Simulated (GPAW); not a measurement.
Consider Ba2ZnN2 (I4/mmm).

```xyz
5
Lattice="-2.0760 2.0760 6.5275 2.0760 -2.0760 6.5275 2.0760 2.0760 -6.5275" Properties=species:S:1:pos:R:3 pbc="T T T"
Ba    0.0000    0.0000    8.5602
Ba    0.0000    0.0000    4.4948
Zn    0.0000    0.0000    0.0000
N     0.0000    0.0000   11.2129
N     0.0000    0.0000    1.8421
```

Absorber: atom 4, with 1 Zn at 1.84 Å (terminal, site symmetry 4mm). Method: GPAW, LDA, full core hole (charged cell), 20-atom cell with 7.2 Å between holes, 3×2×2 k points, dipole transitions, Gaussian full width 0.9 eV up to 4 eV, rising linearly to 3.5 eV at 25 eV.

Q: Predict the near-edge structure at the N K edge.

Main maxima up to 24 eV above the zero (height): 2.1 eV (1.46), 4.4 eV (1.74), 6.2 eV (1.55) and 15.9 eV (1.29). A K edge sees empty p states on the absorber. The total-energy difference plus the lowest empty eigenvalue puts the zero at 399.85 eV. One term is added: -7.76 eV, since the hole is spin-paired here and a spin-polarised one costs that much less in the free atom (computed apart). The photon energy is then 392.09 eV. The functional and the charged cell's background leave an error in such absolute values: in the free atom LDA prices this hole 3.5 eV below PBE (computed apart), and PBE is itself good to a few eV.

The N K spectrum (energy from the lowest empty level; intensity scaled to a mean of 1 over the first 20 eV; polarised curves are means over the symmetry-equivalent atoms):

```csv
E (eV),isotropic,ε ⊥ c,ε ∥ c
-2.0,0.00,0.00,0.00
-1.4,0.00,0.00,0.00
-0.8,0.00,0.00,0.01
-0.2,0.13,0.08,0.24
0.4,0.66,0.39,1.20
1.0,1.09,0.65,1.98
1.6,1.36,0.90,2.27
2.2,1.45,1.09,2.18
2.8,1.28,1.20,1.44
3.4,1.30,1.47,0.96
4.0,1.54,1.84,0.95
4.6,1.71,1.97,1.19
5.2,1.41,1.60,1.04
5.8,1.45,1.54,1.26
6.4,1.51,1.49,1.56
7.0,1.28,1.16,1.53
7.6,1.27,1.05,1.69
8.2,1.06,0.82,1.54
8.8,0.72,0.60,0.95
9.4,0.52,0.51,0.53
10.0,0.43,0.45,0.40
10.6,0.37,0.36,0.39
11.2,0.40,0.35,0.52
11.8,0.53,0.42,0.77
12.4,0.64,0.48,0.96
13.0,0.69,0.52,1.03
13.6,0.79,0.64,1.09
14.2,0.96,0.85,1.19
14.8,1.14,1.08,1.26
15.4,1.26,1.28,1.22
16.0,1.29,1.39,1.08
16.6,1.23,1.38,0.92
17.2,1.08,1.22,0.79
17.8,0.88,0.97,0.71
18.4,0.70,0.72,0.67
19.0,0.58,0.54,0.67
19.6,0.53,0.46,0.69
20.2,0.52,0.42,0.73
20.8,0.54,0.42,0.78
21.4,0.55,0.42,0.82
22.0,0.57,0.44,0.83
22.6,0.57,0.46,0.80
23.2,0.58,0.50,0.73
23.8,0.59,0.56,0.66
24.4,0.63,0.64,0.61
25.0,0.67,0.72,0.56
25.6,0.71,0.80,0.54
26.2,0.73,0.84,0.53
26.8,0.74,0.83,0.54
27.4,0.72,0.80,0.56
28.0,0.69,0.75,0.59
28.6,0.67,0.70,0.61
29.2,0.66,0.67,0.63
29.8,0.66,0.66,0.64
30.4,0.65,0.66,0.64
31.0,0.64,0.65,0.64
31.6,0.63,0.63,0.62
```

The mesh is coarse (0.40 Å⁻¹ between points), so small maxima may be mesh ripples. The structure is a published determination, not relaxed.

Run times and hardware (GPAW, LDA, Ba2ZnN2, cutoff 500 eV), all on 4 MPI ranks of Arm Neoverse V2, shared host:

| run | atoms | k-mesh | spectrum's k-mesh | empty bands | core hole | wall time |
| --- | --- | --- | --- | --- | --- | --- |
| SCF | 5 | 8×8×8 | – | – | – | 62 s |
| core-level spectrum | 20 | 2×2×2 | 3×2×2 | 270 | FCH | 5.8 min |

[Banner, clock and machine lines of the logs are left out without a mark of their own.]

[Logs are printed without paths, hosts, clocks, repeated set-up lines and the standing remarks that a program may print on its own settings, such as how far it seeks lower states.]

[Hosts, paths, dates, database ids (printed as entryN), source tags and the programs' standing remarks are cut or masked in the printed files.]

[Lists of maxima count a maximum above −3 eV only where it reaches 4 % of the highest in the window and stands out from its surroundings by 2 % of it (1.5 % where it reaches 55 %); shoulders and weaker maxima are passed over, and of the rest the first, up to two pre-edge ones and the few strongest are named.]
